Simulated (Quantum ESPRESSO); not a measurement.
**The (100) face of fcc Pb (6-atom slab): surface electronic structure**

Wanted: the bands by layer, the work function or ionisation potential, and valence spectra of the (100) face of fcc Pb (6-atom slab). Spin–orbit coupling is left out of the bands unless a step names it.

Main program and level: Quantum ESPRESSO 7.5; DFT, PBEsol, plane waves, ultrasoft GBRV pseudopotentials, scalar-relativistic.

## (1) Set-up

The cell holds 6 atoms: 6 Pb. Its edges and angles: a = 3.500 Å, b = 4.950 Å, c = 26.375 Å, α = 90.0°, β = 90.0°, γ = 135.0°. It derives from Pb. How the cell was made: stoichiometric; both faces alike. Regions: L1, 1 atom (1 Pb); L2, 1 atom (1 Pb); L3, 1 atom (1 Pb); mid, 1 atom (1 Pb); rest, 2 atoms (2 Pb). Vacuum lies along c.

## (2) Relaxing the atoms

The cut or typed positions aren't at rest, and spectra shift with geometry, so the relaxation comes first. 2 atoms are held to stand for the bulk.

File relax.in:

```
&control
  calculation = 'relax'
  prefix = 'pes'
  outdir = './tmp'
  pseudo_dir = './pp'
  tprnfor = .true.
  nstep = 45
  forc_conv_thr = 0.00117
/
&system
  ibrav = 0
  nat = 6
  ntyp = 1
  ecutwfc = 40.0
  ecutrho = 200.0
  occupations = 'smearing'
  nbnd = 50
  smearing = 'fd'
  degauss = 0.00367
/
&electrons
  conv_thr = 3.6e-08
  mixing_beta = 0.3
  electron_maxstep = 120
  mixing_mode = 'local-TF'
/
&ions
/
ATOMIC_SPECIES
Pb 207.2000 pb_pbesol_v1.uspp.F.UPF
CELL_PARAMETERS angstrom
 3.500206851 0.000000000 0.000000000
 -3.500206851 3.500206851 0.000000000
 0.000000000 0.000000000 26.375100000
ATOMIC_POSITIONS crystal
Pb 1.000000000 1.000000000 0.734598163
Pb 1.000000000 0.500000000 0.640758898
Pb 1.000000000 1.000000000 0.546919633 0 0 0
Pb 1.000000000 0.500000000 0.453080367 0 0 0
Pb 1.000000000 1.000000000 0.359241102
Pb 1.000000000 0.500000000 0.265401837
K_POINTS automatic
12 12 1 0 0 0
```

Started as:

```sh
$ OMP_NUM_THREADS=1 mpirun -n 4 pw.x -nk 4 -in relax.in > relax.out
```

Output:

```text
Program PWSCF v.7.5 starts

     This program is part of the open-source Quantum ESPRESSO suite
     for quantum simulation of materials; please cite
         "P. Giannozzi et al., J. Phys.:Condens. Matter 21 395502 (2009);
         "P. Giannozzi et al., J. Phys.:Condens. Matter 29 465901 (2017);
         "P. Giannozzi et al., J. Chem. Phys. 152 154105 (2020);
          URL
     in publications or presentations arising from this work. More details at

     Parallel version (MPI & OpenMP), running on       4 processor cores
     Number of MPI processes:                 4
     Threads/MPI process:                     1

     MPI processes distributed on     1 nodes
     30012 MiB available memory on the printing compute node when the environment starts

     Current dimensions of program PWSCF are:
     Max number of different atomic species (ntypx) = 10
     Max number of k-points (npk) =  40000
     Max angular momentum in pseudopotentials (lmaxx) =  4
     Message from routine setup:
     using ibrav=0 with symmetry is DISCOURAGED, use correct ibrav instead

     K-points division:     npool     =       4
     Subspace diagonalization in iterative solution of the eigenvalue problem:
     a serial algorithm will be used

     G-vector sticks info
     --------------------
     sticks:   dense  smooth     PW     G-vecs:    dense   smooth      PW
     Sum         697     553    177               104097    74497   12719

     Using Slab Decomposition

     bravais-lattice index     =            0
     lattice parameter (alat)  =       6.6144  a.u.
     unit-cell volume          =    2180.6107 (a.u.)^3
     number of atoms/cell      =            6
     number of atomic types    =            1
     number of electrons       =        84.00
     number of Kohn-Sham states=           50
     kinetic-energy cutoff     =      40.0000  Ry
     charge density cutoff     =     200.0000  Ry
     scf convergence threshold =      3.6E-08
     mixing beta               =       0.3000
     number of iterations used =            8  local-TF  mixing
     energy convergence thresh.=      1.0E-04
     force convergence thresh. =      1.2E-03
     Exchange-correlation= SLA  PW   PSX  PSC
                           (   1   4  10   8   0   0   0)
     nstep                     =           45

     celldm(1)=   6.614432  celldm(2)=   0.000000  celldm(3)=   0.000000
     celldm(4)=   0.000000  celldm(5)=   0.000000  celldm(6)=   0.000000

     crystal axes: (cart. coord. in units of alat)
               a(1) = (   1.000000   0.000000   0.000000 )
               a(2) = (  -1.000000   1.000000   0.000000 )
               a(3) = (   0.000000   0.000000   7.535298 )

     reciprocal axes: (cart. coord. in units 2 pi/alat)
               b(1) = (  1.000000  1.000000 -0.000000 )
               b(2) = (  0.000000  1.000000  0.000000 )
               b(3) = (  0.000000 -0.000000  0.132709 )

     PseudoPot. # 1 for Pb read from file:
     ./pp/pb_pbesol_v1.uspp.F.UPF
     Pseudo is Ultrasoft + core correction, Zval = 14.0
     Generated by new atomic code, or converted to UPF format
     Using radial grid of  899 points,  6 beta functions with:
                l(1) =   0
                l(2) =   0
                l(3) =   1
                l(4) =   1
                l(5) =   2
                l(6) =   2
     Q(r) pseudized with  6 coefficients,  rinner =    1.000   1.000   1.000
                                                       1.000   1.000

     atomic species   valence    mass     pseudopotential
     Pb               14.00   207.20000     Pb( 1.00)

     16 Sym. Ops., with inversion, found ( 8 have fractional translation)

   Cartesian axes

     site n.     atom                  positions (alat units)
         1        Pb     tau(   1) = (   0.0000000   1.0000000   5.5354157  )
         2        Pb     tau(   2) = (   0.5000000   0.5000000   4.8283089  )
         3        Pb     tau(   3) = (   0.0000000   1.0000000   4.1212022  )
         4        Pb     tau(   4) = (   0.5000000   0.5000000   3.4140954  )
         5        Pb     tau(   5) = (   0.0000000   1.0000000   2.7069886  )
         6        Pb     tau(   6) = (   0.5000000   0.5000000   1.9998818  )

     number of k points=    28  Fermi-Dirac smearing, width (Ry)=  0.0037
                       cart. coord. in units 2pi/alat
        k(    1) = (   0.0000000   0.0000000   0.0000000), wk =   0.0138889
        k(    2) = (   0.0000000   0.0833333   0.0000000), wk =   0.0555556
        k(    3) = (   0.0000000   0.1666667   0.0000000), wk =   0.0555556
        k(    4) = (   0.0000000   0.2500000   0.0000000), wk =   0.0555556
        k(    5) = (   0.0000000   0.3333333   0.0000000), wk =   0.0555556
        k(    6) = (   0.0000000   0.4166667   0.0000000), wk =   0.0555556
        k(    7) = (   0.0000000  -0.5000000   0.0000000), wk =   0.0277778
        k(    8) = (   0.0833333   0.0833333   0.0000000), wk =   0.0555556
        k(    9) = (   0.0833333   0.1666667   0.0000000), wk =   0.1111111
        k(   10) = (   0.0833333   0.2500000   0.0000000), wk =   0.1111111
        k(   11) = (   0.0833333   0.3333333   0.0000000), wk =   0.1111111
        k(   12) = (   0.0833333   0.4166667   0.0000000), wk =   0.1111111
        k(   13) = (   0.0833333   0.5000000   0.0000000), wk =   0.0555556
        k(   14) = (   0.1666667   0.1666667   0.0000000), wk =   0.0555556
        k(   15) = (   0.1666667   0.2500000   0.0000000), wk =   0.1111111
        k(   16) = (   0.1666667   0.3333333   0.0000000), wk =   0.1111111
[...]
k(   21) = (   0.2500000   0.4166667   0.0000000), wk =   0.1111111
        k(   22) = (   0.2500000   0.5000000   0.0000000), wk =   0.0555556
        k(   23) = (   0.3333333   0.3333333   0.0000000), wk =   0.0555556
        k(   24) = (   0.3333333   0.4166667   0.0000000), wk =   0.1111111
        k(   25) = (   0.3333333   0.5000000   0.0000000), wk =   0.0555556
        k(   26) = (   0.4166667   0.4166667   0.0000000), wk =   0.0555556
        k(   27) = (   0.4166667   0.5000000   0.0000000), wk =   0.0555556
        k(   28) = (  -0.5000000  -0.5000000   0.0000000), wk =   0.0138889

     Dense  grid:   104097 G-vectors     FFT dimensions: (  30,  48, 225)

     Smooth grid:    74497 G-vectors     FFT dimensions: (  27,  40, 216)

     Estimated max dynamical RAM per process >     219.68 MB

     Estimated total dynamical RAM >     802.50 MB

     Check: negative core charge=   -0.000008

     Initial potential from superposition of free atoms

     starting charge      83.9873, renormalised to      84.0000

[...]
new conv_thr            =       0.0000000032 Ry

ATOMIC_POSITIONS (crystal)
Pb               1.0000000000        1.0000000000        0.7331567725
Pb               1.0000000000        0.5000000000        0.6424502352
Pb               1.0000000000        1.0000000000        0.5469196330    0   0   0
Pb               1.0000000000        0.5000000000        0.4530803670    0   0   0
Pb               1.0000000000        1.0000000000        0.3575497648
Pb               1.0000000000        0.5000000000        0.2668432275

     XML data file
     NEW-OLD atomic charge density approx. for the potential

     Check: negative core charge=   -0.000008

[...]
per-process dynamical memory:   139.4 Mb

     Self-consistent Calculation

[...]
End of self-consistent calculation

[...]
k = 0.0000-0.5000 0.0000 (  9298 PWs)   bands (ev):

[...]
-12.3330 -12.3203 -12.3170
[... cut ...]
[...]
k = 0.3333 0.5000 0.0000 (  9292 PWs)   bands (ev):

[...]
6.6137   6.6137

          k = 0.4167 0.4167 0.0000 (  9340 PWs)   bands (ev):

[...]
6.1502   6.1843

          k = 0.4167 0.5000 0.0000 (  9320 PWs)   bands (ev):

[...]
5.8076   5.8076

          k =-0.5000-0.5000 0.0000 (  9316 PWs)   bands (ev):

[...]
5.7036   5.7036

     the Fermi energy is     4.5934 ev

!    total energy              =    -983.28649288 Ry
[...]
smearing contrib. (-TS)   =      -0.00218400 Ry
     internal energy E=F+TS    =    -983.28430888 Ry

     The total energy is F=E-TS. E is the sum of the following terms:
     one-electron contribution =   -3524.25539499 Ry
     hartree contribution      =    1806.18618609 Ry
     xc contribution           =    -378.23084044 Ry
     ewald contribution        =    1113.01574046 Ry

     convergence has been achieved in   9 iterations

[...]
Forces acting on atoms (cartesian axes, Ry/au):

     atom    1 type  1   force =     0.00000000    0.00000000   -0.00058551
     atom    2 type  1   force =     0.00000000    0.00000000   -0.00186847
     atom    3 type  1   force =     0.00000000    0.00000000   -0.00345115
     atom    4 type  1   force =     0.00000000    0.00000000    0.00345115
     atom    5 type  1   force =     0.00000000    0.00000000    0.00186847
     atom    6 type  1   force =     0.00000000    0.00000000    0.00058551

     Total force =     0.002769     Total SCF correction =     0.000025
     Energy error            =      3.3E-05 Ry
     Gradient error          =      1.9E-03 Ry/Bohr

     number of scf cycles    =  11
     number of bfgs steps    =  10

     energy             old  =    -983.2864594269 Ry
     energy             new  =    -983.2864928827 Ry

     CASE: energy            _new < energy            _old

     new trust radius        =       0.0154100048 bohr
     new conv_thr            =       0.0000000004 Ry

ATOMIC_POSITIONS (crystal)
Pb               1.0000000000        1.0000000000        0.7299933208
Pb               1.0000000000        0.5000000000        0.6446725718
Pb               1.0000000000        1.0000000000        0.5469196330    0   0   0
Pb               1.0000000000        0.5000000000        0.4530803670    0   0   0
Pb               1.0000000000        1.0000000000        0.3553274282
Pb               1.0000000000        0.5000000000        0.2700066792

     XML data file
     NEW-OLD atomic charge density approx. for the potential

     Check: negative core charge=   -0.000008

[...]
per-process dynamical memory:   139.4 Mb

     Self-consistent Calculation

[...]
Threshold (ethr) on eigenvalues was too large:
     Diagonalizing with lowered threshold

[...]
total energy              =    -983.28654329 Ry
     estimated scf accuracy    <       0.00000785 Ry

     iteration #  3     ecut=    40.00 Ry     beta= 0.30
     Davidson diagonalization with overlap
     ethr =  9.35E-09,  avg # of iterations =  1.4

     negative rho (up, down):  9.940E-02 0.000E+00

     total cpu time spent up to now is      655.0 secs

     total energy              =    -983.28654380 Ry
     estimated scf accuracy    <       0.00000005 Ry

     iteration #  4     ecut=    40.00 Ry     beta= 0.30
     Davidson diagonalization with overlap
     ethr =  6.12E-11,  avg # of iterations =  7.8

     negative rho (up, down):  9.940E-02 0.000E+00

     total cpu time spent up to now is      663.8 secs

     total energy              =    -983.28654387 Ry
     estimated scf accuracy    <       0.00000005 Ry

     iteration #  5     ecut=    40.00 Ry     beta= 0.30
     Davidson diagonalization with overlap
     ethr =  5.65E-11,  avg # of iterations =  1.0

     negative rho (up, down):  9.940E-02 0.000E+00

     total cpu time spent up to now is      667.8 secs

     total energy              =    -983.28654386 Ry
     estimated scf accuracy    <       0.00000003 Ry

     iteration #  6     ecut=    40.00 Ry     beta= 0.30
     Davidson diagonalization with overlap
     ethr =  3.51E-11,  avg # of iterations =  2.4

     negative rho (up, down):  9.940E-02 0.000E+00

     total cpu time spent up to now is      672.4 secs

     total energy              =    -983.28654386 Ry
     estimated scf accuracy    <          6.7E-09 Ry

     iteration #  7     ecut=    40.00 Ry     beta= 0.30
     Davidson diagonalization with overlap
     ethr =  8.03E-12,  avg # of iterations =  5.2

     negative rho (up, down):  9.941E-02 0.000E+00

     total cpu time spent up to now is      678.7 secs

     total energy              =    -983.28654386 Ry
     estimated scf accuracy    <          5.7E-09 Ry

     iteration #  8     ecut=    40.00 Ry     beta= 0.30
     Davidson diagonalization with overlap
     ethr =  6.79E-12,  avg # of iterations =  2.0

     negative rho (up, down):  9.941E-02 0.000E+00

     total cpu time spent up to now is      682.9 secs

     total energy              =    -983.28654386 Ry
     estimated scf accuracy    <          5.0E-09 Ry

     iteration #  9     ecut=    40.00 Ry     beta= 0.30
     Davidson diagonalization with overlap
     ethr =  5.93E-12,  avg # of iterations =  1.0

     negative rho (up, down):  9.942E-02 0.000E+00

     total cpu time spent up to now is      686.8 secs

     total energy              =    -983.28654385 Ry
     estimated scf accuracy    <          2.9E-09 Ry

     iteration # 10     ecut=    40.00 Ry     beta= 0.30
     Davidson diagonalization with overlap
     ethr =  3.47E-12,  avg # of iterations =  4.5

     negative rho (up, down):  9.942E-02 0.000E+00

     total cpu time spent up to now is      691.9 secs

     End of self-consistent calculation

          k = 0.0000 0.0000 0.0000 (  9373 PWs)   bands (ev):

[...]
8.6333   9.4108

          k = 0.0000 0.0833 0.0000 (  9357 PWs)   bands (ev):

[...]
8.6287   9.3696

          k = 0.0000 0.1667 0.0000 (  9355 PWs)   bands (ev):

[...]
8.2931   8.7226

          k = 0.0000 0.2500 0.0000 (  9347 PWs)   bands (ev):

[...]
-12.3380 -12.3326 -12.3287 -12.2838 -12.2635 -12.2424 -12.2423 -12.2372
   -12.2062 -12.2054 -12.1702 -12.1579 -12.1335 -12.1295  -6.2873  -6.0247
    -5.3520  -4.1204  -3.0744  -2.4811   2.1582   2.5220   2.9856   3.0653
     4.2473   4.6715   5.8986   6.5067   7.1449   7.6700   7.9822   8.2546
     8.7077   8.7090

          k = 0.0000 0.3333 0.0000 (  9313 PWs)   bands (ev):

   -12.5043 -12.4924 -12.4884 -12.4577 -12.4573 -12.4317 -12.4304 -12.4150
   -12.4141 -12.4125 -12.3925 -12.3915 -12.3876 -12.3770 -12.3560 -12.3507
   -12.3453 -12.3201 -12.3157 -12.2730 -12.2694 -12.2456 -12.2373 -12.2341
   -12.1826 -12.1826 -12.1691 -12.1612 -12.1386 -12.1336  -5.6725  -5.4137
    -4.7848  -3.7193  -2.9775  -2.6920   1.4197   1.5573
```

Wall time 15 min (4 MPI ranks of Intel Xeon 6975P-C (Granite Rapids), shared host).

Step by step:

```csv
step,energy less that of the first step (eV),largest force (eV/Å)
1,0.0000,0.3482
2,-0.0081,0.3320
3,-0.0166,0.3051
4,-0.0286,0.2796
5,-0.0451,0.2371
6,-0.0650,0.1731
7,-0.0790,0.0874
8,-0.0791,0.0863
9,-0.0793,0.0861
10,-0.0796,0.0869
11,-0.0800,0.0887
12,-0.0807,0.0924
13,-0.0817,0.0990
14,-0.0829,0.1114
15,-0.0838,0.1345
```

The atoms that moved most (Å):

```csv
atom,dx,dy,dz,length
Pb6,0.000,0.000,0.180,0.180
Pb1,0.000,0.000,-0.180,0.180
Pb2,0.000,0.000,0.055,0.055
Pb5,0.000,0.000,-0.055,0.055
```

This step gave:

| Item | Value |
| --- | --- |
| free energy | -13378.2980 eV |
| Fermi energy | 4.601 eV |

The relaxation ends 14 meV an atom lower, with a reported largest force of 0.13 eV/Å.

[end of part 1 of 5]

[Logs are printed without paths, hosts, clocks, repeated set-up lines and the standing remarks that a program may print on its own settings, such as how far it seeks lower states.]

[Hosts, paths, dates, database ids (printed as entryN), source tags and the programs' standing remarks are cut or masked in the printed files.]

[Maps of the electrostatic potential energy from the unnamed code leave out the sawtooth potential of an applied field or a dipole correction, so their vacuum need not be flat; work functions include it.]
